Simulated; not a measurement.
# Pulling apart: 4,4'-bipyridine, between Au (111) faces with adatoms, part 3 of 6

When does the contact break, and what does it conduct before?

The experiment to be reproduced. Break junctions of 4,4'-bipyridine on gold show two conductance states, at 1.6 × 10⁻⁴ and 6 × 10⁻⁴ G0 (Quek et al., Nat. Nanotechnol. (2009), arXiv:0901.1139).

DFT PBE, plane waves, PAW; relaxation of a junction, electrodes held but for their tips (the session's first sound run).

So far, conductance of the junction (G₀): step 3 (the open system, displacement -1.2 Å) 0.0370.

### Step 5. The open system, displacement -0.6 Å

This step: DFT PBE, plane waves, PAW; transmission of a junction between electrodes.

The transmission is computed for this geometry in the same way.

File input.yaml:

```yaml
crystal:
  lattice:
    - [8.8246926292, 0.0, 0.0]
    - [4.4123463146, 7.6424079975, 0.0]
    - [0.0, 0.0, 25.012271734]
  atoms:
    - { symbol: Au, position: [0.833333333, 0.833333333, 0.0] }
    - { symbol: Au, position: [0.833333333, 0.166666667, 0.0] }
    - { symbol: Au, position: [0.833333333, 0.5, 0.0] }
    - { symbol: Au, position: [0.166666667, 0.833333333, 0.0] }
    - { symbol: Au, position: [0.166666667, 0.166666667, 0.0] }
    - { symbol: Au, position: [0.166666667, 0.5, 0.0] }
    - { symbol: Au, position: [0.5, 0.833333333, 0.0] }
    - { symbol: Au, position: [0.5, 0.166666667, 0.0] }
    - { symbol: Au, position: [0.5, 0.5, 0.0] }
    - { symbol: Au, position: [0.944444444, 0.944444444, 0.09602395] }
    - { symbol: Au, position: [0.944444444, 0.277777778, 0.09602395] }
    - { symbol: Au, position: [0.944444444, 0.611111111, 0.09602395] }
    - { symbol: Au, position: [0.277777778, 0.944444444, 0.09602395] }
    - { symbol: Au, position: [0.277777778, 0.277777778, 0.09602395] }
    - { symbol: Au, position: [0.277777778, 0.611111111, 0.09602395] }
    - { symbol: Au, position: [0.611111111, 0.944444444, 0.09602395] }
    - { symbol: Au, position: [0.611111111, 0.277777778, 0.09602395] }
    - { symbol: Au, position: [0.611111111, 0.611111111, 0.09602395] }
    - { symbol: Au, position: [0.055555556, 0.055555556, 0.192047899] }
    - { symbol: Au, position: [0.055555556, 0.388888889, 0.192047899] }
    - { symbol: Au, position: [0.055555556, 0.722222222, 0.192047899] }
    - { symbol: Au, position: [0.388888889, 0.055555556, 0.192047899] }
    - { symbol: Au, position: [0.388888889, 0.388888889, 0.192047899] }
    - { symbol: Au, position: [0.388888889, 0.722222222, 0.192047899] }
    - { symbol: Au, position: [0.722222222, 0.055555556, 0.192047899] }
    - { symbol: Au, position: [0.722222222, 0.388888889, 0.192047899] }
    - { symbol: Au, position: [0.722222222, 0.722222222, 0.192047899] }
    - { symbol: Au, position: [0.4941323625, 0.4950277993, 0.2774275504] }
    - { symbol: "N", position: [0.4974506836, 0.5553902094, 0.3592611698] }
    - { symbol: C, position: [0.3450584528, 0.6563465892, 0.385369762] }
    - { symbol: C, position: [0.3366639386, 0.6749524966, 0.4402561324] }
    - { symbol: C, position: [0.4905176603, 0.5876005673, 0.4711355295] }
    - { symbol: C, position: [0.6488400739, 0.4899213998, 0.4429717019] }
    - { symbol: C, position: [0.6471842634, 0.4762527362, 0.3880085306] }
    - { symbol: C, position: [0.4863557088, 0.5899593699, 0.5293189731] }
    - { symbol: C, position: [0.6337056936, 0.5562286871, 0.5601630334] }
    - { symbol: C, position: [0.629017764, 0.5438035425, 0.6150755555] }
    - { symbol: "N", position: [0.4866290002, 0.5622803246, 0.6412724757] }
    - { symbol: C, position: [0.3415656143, 0.6020697824, 0.6125425292] }
    - { symbol: C, position: [0.3364198289, 0.6175777573, 0.5575678037] }
    - { symbol: H, position: [0.2283062842, 0.7216634027, 0.3604711314] }
    - { symbol: H, position: [0.2101136576, 0.7587395013, 0.4589043664] }
    - { symbol: H, position: [0.7731252379, 0.4183134143, 0.4639866764] }
    - { symbol: H, position: [0.7670821737, 0.3983631487, 0.3652970253] }
    - { symbol: H, position: [0.752117967, 0.5406480232, 0.5414644064] }
    - { symbol: H, position: [0.7411596924, 0.5169553893, 0.6399453403] }
    - { symbol: H, position: [0.2290905391, 0.6185611792, 0.6353525601] }
    - { symbol: H, position: [0.217489681, 0.6440596017, 0.5366131288] }
    - { symbol: Au, position: [0.5065939763, 0.4871151838, 0.7225836653] }
    - { symbol: Au, position: [0.277777778, 0.277777778, 0.807952101] }
    - { symbol: Au, position: [0.277777778, 0.611111111, 0.807952101] }
    - { symbol: Au, position: [0.277777778, 0.944444444, 0.807952101] }
    - { symbol: Au, position: [0.611111111, 0.277777778, 0.807952101] }
    - { symbol: Au, position: [0.611111111, 0.611111111, 0.807952101] }
    - { symbol: Au, position: [0.611111111, 0.944444444, 0.807952101] }
    - { symbol: Au, position: [0.944444444, 0.277777778, 0.807952101] }
    - { symbol: Au, position: [0.944444444, 0.611111111, 0.807952101] }
    - { symbol: Au, position: [0.944444444, 0.944444444, 0.807952101] }
    - { symbol: Au, position: [0.388888889, 0.388888889, 0.90397605] }
    - { symbol: Au, position: [0.388888889, 0.722222222, 0.90397605] }
    - { symbol: Au, position: [0.388888889, 0.055555556, 0.90397605] }
    - { symbol: Au, position: [0.722222222, 0.388888889, 0.90397605] }
    - { symbol: Au, position: [0.722222222, 0.722222222, 0.90397605] }
    - { symbol: Au, position: [0.722222222, 0.055555556, 0.90397605] }
    - { symbol: Au, position: [0.055555556, 0.388888889, 0.90397605] }
    - { symbol: Au, position: [0.055555556, 0.722222222, 0.90397605] }
    - { symbol: Au, position: [0.055555556, 0.055555556, 0.90397605] }
kpoints:
  mp_grid: { grid: [4, 4, 1] }
scf:
  occupations: { method: fermi_dirac, width: 0.1 }
hamiltonian:
  xc: pbe
output:
  transmission:
    leads: [[58, 8]]
    e_range: [-0.42, 0.42]
    de: 0.035
    kmesh: [4, 4]
  write_potential: true
  write_density: true
  volumetric_format: npy
```

On the command line:

```bash
> dft run input.yaml --threads 16 --pin off --max-ram 61440MiB --backend cuda --events-out ev --progress --plain --runs-dir out --max-vram 78GiB
```

Numbers of over 12 decimals in the logs are rounded to 6 here.

Log:

```text
[...]
Crystal: 67 atoms, lattice volume = 1686.875 Å³
Basis set: ecut = 420 eV, 33017 PW (Γ)
Bands: 571, of which v1, the nominal top of the filled ones, is band 476 counted from 1 (475 counted from 0)
Symmetry: 1 space group operations
[...]
k-points: 10 of 16 (time reversal used)
[...]
SCF iter   1: F=—  HF=-621416.703956 eV  |F-HF|=—  |Δ(HF+E_count)|=         —  Δρ=4.03e-3  dr2=2.75e0  ethr=1.77e-3  ⟨swp⟩=6.0  Hψ=21210  notcnv=0  defer=326
[...]
SCF iter   6: F=—  HF=-621416.167533 eV  |F-HF|=—  |Δ(HF+E_count)|=   1.56e-2  Δρ=3.33e-4  dr2=5.39e-3  ethr=3.19e-6  ⟨swp⟩=2.0  Hψ=8157  notcnv=0  defer=619
[...]
SCF iter  10: F=—  HF=-621416.183531 eV  |F-HF|=—  |Δ(HF+E_count)|=   1.62e-2  Δρ=1.16e-5  dr2=1.37e-5  ethr=4.26e-9  ⟨swp⟩=2.0  Hψ=5579  notcnv=0  defer=619
[...]
SCF iter  12: F=-621416.183531 eV  HF=-621416.183531 eV  |F-HF|=1.00e-8  |Δ(HF+E_count)|=   8.03e-9  Δρ=7.05e-7  dr2=1.83e-8  ethr=1.05e-11  ⟨swp⟩=13.1  Hψ=20284  notcnv=0
SCF 1 converged in 12 iterations: F = -621416.183531 eV  dr2 = 1.83e-8
[...]
transmission: 37 of 370 steps passed
transmission: 86 of 370 steps passed
[...]
transmission: 337 of 370 steps passed
[...]
SCF converged after 12 iterations
[...]
--- Transmission ---
  basis      : 595 plane waves across, 37 finite elements along
  points     : 10, standing for a mesh of 4 x 4
  on the GPU : 10 of these points
[...]
filled         : 49.4 meV under the level at which it is neutral
    channels       : 7.437500e0 a spin
[...]
junction   : crystal 0 to crystal 0, 0.50 to 23.11 Å
    transmission   : 2.994442e-2 a spin
[...]
resistance     : 2.0913e-1 Ω µm² beyond half of each lead's own
```

It took 2.7 min on 1 × NVIDIA GB200 with 16 threads of Arm Neoverse V2, shared host; peak memory 9.5 GiB.

This step gave:

```yaml
energy_at_zero_smearing: -621415.8866 eV
transmission_at_the_energy_nearest_the_fermi_level_one_spin: 0.02994
step_of_the_lead_s_hamiltonian: 46.2 meV
conductance_of_the_junction: 0.04140 G₀
channels_of_the_bulk_lead_one_spin_mean_over_the_mesh: 7.438
```

Table of transmission, one spin by energy, zero at the Fermi level:

| energy (eV) | transmission, one spin |
| --- | --- |
| -0.420 | 0.00434 |
| -0.385 | 0.00449 |
| -0.350 | 0.00415 |
| -0.315 | 0.00440 |
| -0.280 | 0.00482 |
| -0.245 | 0.00570 |
| -0.210 | 0.00685 |
| -0.175 | 0.00813 |
| -0.140 | 0.0104 |
| -0.105 | 0.0131 |
| -0.070 | 0.0176 |
| -0.035 | 0.0232 |
| 0.000 | 0.0299 |
| 0.035 | 0.0457 |
| 0.070 | 0.0777 |
| 0.105 | 0.144 |
| 0.140 | 0.320 |
| 0.175 | 0.763 |
| 0.210 | 0.853 |
| 0.245 | 0.446 |
| 0.280 | 0.344 |
| 0.315 | 0.171 |
| 0.350 | 0.0586 |
| 0.385 | 0.0345 |
| 0.420 | 0.0247 |

The conductance is 0.0414 G₀; the transmission at the nearest energy alone would give 0.0299 G₀, so T(E) varies within the thermal window. The conductance is 1.1 times that of the last run that gave one. The lead's Hamiltonian steps by 46.2 meV, which the program calls too much for a lead. The largest term of the program's error estimate is 128 %, from the steps of its leads' Hamiltonians or their offsets.

### Step 6. Relaxing the junction, displacement 0 Å

This step: DFT PBE, plane waves, PAW; relaxation of a junction, electrodes held but for their tips.

The electrodes are moved to a displacement of 0 Å, starting from the last relaxed geometry, with the added length put in thirds behind each tip atom and into one gap between the tips; the free atoms then relax.

The cell differs from the one that the last finished run ended in (c 25.012 → 25.612 Å).

File input.yaml:

```yaml
crystal:
  lattice:
    - [8.8246926292, 0.0, 0.0]
    - [4.4123463146, 7.6424079975, 0.0]
    - [0.0, 0.0, 25.612271734]
  atoms:
    - { symbol: Au, position: [0.833333333, 0.833333333, 0.0] }
    - { symbol: Au, position: [0.833333333, 0.166666667, 0.0] }
    - { symbol: Au, position: [0.833333333, 0.5, 0.0] }
    - { symbol: Au, position: [0.166666667, 0.833333333, 0.0] }
    - { symbol: Au, position: [0.166666667, 0.166666667, 0.0] }
    - { symbol: Au, position: [0.166666667, 0.5, 0.0] }
    - { symbol: Au, position: [0.5, 0.833333333, 0.0] }
    - { symbol: Au, position: [0.5, 0.166666667, 0.0] }
    - { symbol: Au, position: [0.5, 0.5, 0.0] }
    - { symbol: Au, position: [0.944444444, 0.944444444, 0.093774467] }
    - { symbol: Au, position: [0.944444444, 0.277777778, 0.093774467] }
    - { symbol: Au, position: [0.944444444, 0.611111111, 0.093774467] }
    - { symbol: Au, position: [0.277777778, 0.944444444, 0.093774467] }
    - { symbol: Au, position: [0.277777778, 0.277777778, 0.093774467] }
    - { symbol: Au, position: [0.277777778, 0.611111111, 0.093774467] }
    - { symbol: Au, position: [0.611111111, 0.944444444, 0.093774467] }
    - { symbol: Au, position: [0.611111111, 0.277777778, 0.093774467] }
    - { symbol: Au, position: [0.611111111, 0.611111111, 0.093774467] }
    - { symbol: Au, position: [0.055555556, 0.055555556, 0.187548933] }
    - { symbol: Au, position: [0.055555556, 0.388888889, 0.187548933] }
    - { symbol: Au, position: [0.055555556, 0.722222222, 0.187548933] }
    - { symbol: Au, position: [0.388888889, 0.055555556, 0.187548933] }
    - { symbol: Au, position: [0.388888889, 0.388888889, 0.187548933] }
    - { symbol: Au, position: [0.388888889, 0.722222222, 0.187548933] }
    - { symbol: Au, position: [0.722222222, 0.055555556, 0.187548933] }
    - { symbol: Au, position: [0.722222222, 0.388888889, 0.187548933] }
    - { symbol: Au, position: [0.722222222, 0.722222222, 0.187548933] }
    - { symbol: Au, position: [0.494132362, 0.495027799, 0.278737214] }
    - { symbol: "N", position: [0.497450684, 0.555390209, 0.358653777] }
    - { symbol: C, position: [0.345058453, 0.656346589, 0.384150743] }
    - { symbol: C, position: [0.336663939, 0.674952497, 0.43775133] }
    - { symbol: C, position: [0.49051766, 0.587600567, 0.467907338] }
    - { symbol: C, position: [0.648840074, 0.4899214, 0.440403284] }
    - { symbol: C, position: [0.647184263, 0.476252736, 0.386727695] }
    - { symbol: C, position: [0.486355709, 0.58995937, 0.524727761] }
    - { symbol: C, position: [0.633705694, 0.556228687, 0.55484926] }
    - { symbol: C, position: [0.629017764, 0.543803542, 0.608475386] }
    - { symbol: "N", position: [0.486629, 0.562280325, 0.63405861] }
    - { symbol: C, position: [0.341565614, 0.602069782, 0.606001699] }
    - { symbol: C, position: [0.336419829, 0.617577757, 0.552314826] }
    - { symbol: H, position: [0.228306284, 0.721663403, 0.359835394] }
    - { symbol: H, position: [0.210113658, 0.758739501, 0.455962705] }
    - { symbol: H, position: [0.773125238, 0.418313414, 0.460925956] }
    - { symbol: H, position: [0.767082174, 0.398363149, 0.364548235] }
    - { symbol: H, position: [0.752117967, 0.540648023, 0.536588672] }
    - { symbol: H, position: [0.741159692, 0.516955389, 0.632762565] }
    - { symbol: H, position: [0.229090539, 0.618561179, 0.628277376] }
    - { symbol: H, position: [0.217489681, 0.644059602, 0.531851041] }
    - { symbol: Au, position: [0.506593976, 0.487115184, 0.721273739] }
    - { symbol: Au, position: [0.277777778, 0.277777778, 0.812451067] }
    - { symbol: Au, position: [0.277777778, 0.611111111, 0.812451067] }
    - { symbol: Au, position: [0.277777778, 0.944444444, 0.812451067] }
    - { symbol: Au, position: [0.611111111, 0.277777778, 0.812451067] }
    - { symbol: Au, position: [0.611111111, 0.611111111, 0.812451067] }
    - { symbol: Au, position: [0.611111111, 0.944444444, 0.812451067] }
    - { symbol: Au, position: [0.944444444, 0.277777778, 0.812451067] }
    - { symbol: Au, position: [0.944444444, 0.611111111, 0.812451067] }
    - { symbol: Au, position: [0.944444444, 0.944444444, 0.812451067] }
    - { symbol: Au, position: [0.388888889, 0.388888889, 0.906225533] }
    - { symbol: Au, position: [0.388888889, 0.722222222, 0.906225533] }
    - { symbol: Au, position: [0.388888889, 0.055555556, 0.906225533] }
    - { symbol: Au, position: [0.722222222, 0.388888889, 0.906225533] }
    - { symbol: Au, position: [0.722222222, 0.722222222, 0.906225533] }
    - { symbol: Au, position: [0.722222222, 0.055555556, 0.906225533] }
    - { symbol: Au, position: [0.055555556, 0.388888889, 0.906225533] }
    - { symbol: Au, position: [0.055555556, 0.722222222, 0.906225533] }
    - { symbol: Au, position: [0.055555556, 0.055555556, 0.906225533] }
kpoints:
  mp_grid: { grid: [2, 2, 1] }
scf:
  occupations: { method: fermi_dirac, width: 0.1 }
hamiltonian:
  xc: pbe
relax:
  constraints:
    - { sites: [0, 1, 2, 3, 4, 5, 6, 7, 8, 9, 10, 11, 12, 13, 14, 15, 16, 17, 18, 19, 20, 21, 22, 23, 24, 25, 26, 49, 50, 51, 52, 53, 54, 55, 56, 57, 58, 59, 60, 61, 62, 63, 64, 65, 66] }
  f_tol: 0.05
  max_steps: 45
```

Log:

```text
[...]
Crystal: 67 atoms, lattice volume = 1727.340 Å³
Basis set: ecut = 420 eV, 33715 PW (Γ), exchange–correlation on 120×120×360 points (8 copies of the dense FFT grid, shifted against one another)
Bands: 571, of which v1, the nominal top of the filled ones, is band 476 counted from 1 (475 counted from 0)
Symmetry: 1 space group operations
[...]
k-points: 4
[...]
- { symbol: H, position: [0.781927, 0.334315, 0.460495] }
    - { symbol: H, position: [0.769093, 0.343608, 0.364483] }
    - { symbol: H, position: [0.772419, 0.432695, 0.539079] }
    - { symbol: H, position: [0.761421, 0.434208, 0.635111] }
    - { symbol: H, position: [0.240253, 0.564811, 0.635430] }
    - { symbol: H, position: [0.228365, 0.566011, 0.539398] }
[...]
- { symbol: Au, position: [0.722222, 0.055555556, 0.906226] }
    - { symbol: Au, position: [0.055556, 0.388889, 0.906226] }
    - { symbol: Au, position: [0.055556, 0.722222, 0.906226] }
    - { symbol: Au, position: [0.055556, 0.055555556, 0.906226] }
```

The job ended after 13 s (1 × NVIDIA GB200 with 16 threads; peak memory 1.7 GiB).

The steps of the relaxation:

| step | energy less that of the first step (eV) | largest force component (eV/Å) |
| --- | --- | --- |
| 1 | 0.0000 | 1.1506 |
| 2 | -0.1717 | 0.4090 |
| 3 | -0.2110 | 0.1942 |
| 4 | -0.2440 | 0.1127 |
| 5 | -0.2583 | 0.1244 |
| 6 | -0.2675 | 0.1151 |
| 7 | -0.2700 | 0.0519 |
| 8 | -0.2703 | 0.0179 |

The atoms that moved most (Å):

| atom | dx | dy | dz | length |
| --- | --- | --- | --- | --- |
| H45 | -0.297 | -0.825 | 0.064 | 0.879 |
| H42 | -0.347 | -0.715 | 0.126 | 0.805 |
| C36 | -0.270 | -0.727 | 0.085 | 0.781 |
| C35 | -0.276 | -0.691 | 0.101 | 0.751 |
| C32 | -0.305 | -0.671 | 0.086 | 0.742 |
| C31 | -0.312 | -0.654 | 0.104 | 0.731 |
| H43 | -0.293 | -0.642 | -0.011 | 0.706 |
| C33 | -0.296 | -0.608 | 0.030 | 0.677 |

The largest force component on a free atom ends at 0.018 eV/Å, under the limit of 0.05. 

### Step 7. Transmission between the leads, displacement 0 Å

This step: DFT PBE, plane waves, PAW; transmission of a junction between electrodes.

The transmission is computed for this geometry in the same way.

Edit input.yaml of step 6 so:

```diff
@@ -33,24 +33,24 @@
     - { symbol: Au, position: [0.722222222, 0.722222222, 0.187548933] }
-    - { symbol: Au, position: [0.494132362, 0.495027799, 0.278737214] }
-    - { symbol: "N", position: [0.497450684, 0.555390209, 0.358653777] }
-    - { symbol: C, position: [0.345058453, 0.656346589, 0.384150743] }
-    - { symbol: C, position: [0.336663939, 0.674952497, 0.43775133] }
-    - { symbol: C, position: [0.49051766, 0.587600567, 0.467907338] }
-    - { symbol: C, position: [0.648840074, 0.4899214, 0.440403284] }
-    - { symbol: C, position: [0.647184263, 0.476252736, 0.386727695] }
-    - { symbol: C, position: [0.486355709, 0.58995937, 0.524727761] }
-    - { symbol: C, position: [0.633705694, 0.556228687, 0.55484926] }
-    - { symbol: C, position: [0.629017764, 0.543803542, 0.608475386] }
-    - { symbol: "N", position: [0.486629, 0.562280325, 0.63405861] }
-    - { symbol: C, position: [0.341565614, 0.602069782, 0.606001699] }
-    - { symbol: C, position: [0.336419829, 0.617577757, 0.552314826] }
-    - { symbol: H, position: [0.228306284, 0.721663403, 0.359835394] }
-    - { symbol: H, position: [0.210113658, 0.758739501, 0.455962705] }
-    - { symbol: H, position: [0.773125238, 0.418313414, 0.460925956] }
-    - { symbol: H, position: [0.767082174, 0.398363149, 0.364548235] }
-    - { symbol: H, position: [0.752117967, 0.540648023, 0.536588672] }
-    - { symbol: H, position: [0.741159692, 0.516955389, 0.632762565] }
-    - { symbol: H, position: [0.229090539, 0.618561179, 0.628277376] }
-    - { symbol: H, position: [0.217489681, 0.644059602, 0.531851041] }
-    - { symbol: Au, position: [0.506593976, 0.487115184, 0.721273739] }
+    - { symbol: Au, position: [0.4974133405, 0.5003473458, 0.2738235401] }
+    - { symbol: "N", position: [0.498985843, 0.5002619227, 0.3598822517] }
+    - { symbol: C, position: [0.3488403332, 0.5869773407, 0.387671317] }
+    - { symbol: C, position: [0.344112328, 0.5894410043, 0.441803457] }
+    - { symbol: C, position: [0.4998356505, 0.4997819048, 0.4712539241] }
+    - { symbol: C, position: [0.6550971848, 0.4103278676, 0.4415818347] }
+    - { symbol: C, position: [0.6495544795, 0.4133364528, 0.3874480556] }
+    - { symbol: C, position: [0.5002495064, 0.4995841891, 0.5286654829] }
+    - { symbol: C, position: [0.6506519165, 0.4610486745, 0.5581522148] }
+    - { symbol: C, position: [0.6459773957, 0.4624695307, 0.6122753268] }
+    - { symbol: "N", position: [0.5009033841, 0.4993017515, 0.6400629885] }
+    - { symbol: C, position: [0.3555212038, 0.536280113, 0.6124523526] }
+    - { symbol: C, position: [0.3502569701, 0.5378381783, 0.5583286899] }
+    - { symbol: H, position: [0.2289611346, 0.6571879386, 0.3648851427] }
+    - { symbol: H, position: [0.2175396595, 0.665136518, 0.4608924192] }
+    - { symbol: H, position: [0.781927003, 0.3343148197, 0.4604945547] }
+    - { symbol: H, position: [0.7690930607, 0.3436075387, 0.364482926] }
+    - { symbol: H, position: [0.7724193533, 0.4326948571, 0.5390793424] }
+    - { symbol: H, position: [0.7614206851, 0.4342075738, 0.6351113563] }
+    - { symbol: H, position: [0.240253432, 0.5648109429, 0.63542964] }
+    - { symbol: H, position: [0.2283653829, 0.5660105945, 0.5393975393] }
+    - { symbol: Au, position: [0.5023154332, 0.4971332954, 0.7262048437] }
     - { symbol: Au, position: [0.277777778, 0.277777778, 0.812451067] }
@@ -74,3 +74,3 @@
 kpoints:
-  mp_grid: { grid: [2, 2, 1] }
+  mp_grid: { grid: [4, 4, 1] }
 scf:
@@ -79,6 +79,10 @@
   xc: pbe
-relax:
-  constraints:
-    - { sites: [0, 1, 2, 3, 4, 5, 6, 7, 8, 9, 10, 11, 12, 13, 14, 15, 16, 17, 18, 19, 20, 21, 22, 23, 24, 25, 26, 49, 50, 51, 52, 53, 54, 55, 56, 57, 58, 59, 60, 61, 62, 63, 64, 65, 66] }
-  f_tol: 0.05
-  max_steps: 45
+output:
+  transmission:
+    leads: [[58, 8]]
+    e_range: [-0.42, 0.42]
+    de: 0.035
+    kmesh: [4, 4]
+  write_potential: true
+  write_density: true
+  volumetric_format: npy
```

Log:

```text
[...]
Crystal: 67 atoms, lattice volume = 1727.340 Å³
Basis set: ecut = 420 eV, 33715 PW (Γ)
Bands: 571, of which v1, the nominal top of the filled ones, is band 476 counted from 1 (475 counted from 0)
Symmetry: 1 space group operations
[...]
k-points: 10 of 16 (time reversal used)
[...]
transmission: 345 of 380 steps passed
[...]
SCF converged after 12 iterations
[...]
--- Transmission ---
  basis      : 595 plane waves across, 38 finite elements along
  points     : 10, standing for a mesh of 4 x 4
  on the GPU : 10 of these points
[...]
filled         : 49.7 meV under the level at which it is neutral
    channels       : 7.437500e0 a spin
[...]
junction   : crystal 0 to crystal 0, 0.50 to 23.71 Å
    transmission   : 1.417887e-2 a spin
[...]
resistance     : 4.1521e-1 Ω µm² beyond half of each lead's own
```

It took 2.4 min on 1 × NVIDIA GB200 with 16 threads; peak memory 10 GiB; 20 min of CPU time.

The conductance is 0.0209 G₀; the transmission at the nearest energy alone would give 0.0142 G₀, so T(E) varies within the thermal window. The conductance is 0.51 times that of the last run that gave one. The lead's Hamiltonian steps by 36.6 meV, which the program calls too much for a lead. The largest term of the program's error estimate is 123 %, from the distance to neutral.

(Part 3 of 6 ends here.)

[Logs are printed without paths, hosts, clocks, repeated set-up lines and the standing remarks that a program may print on its own settings, such as how far it seeks lower states.]

[Hosts, paths, dates, database ids (printed as entryN), source tags and the programs' standing remarks are cut or masked in the printed files.]
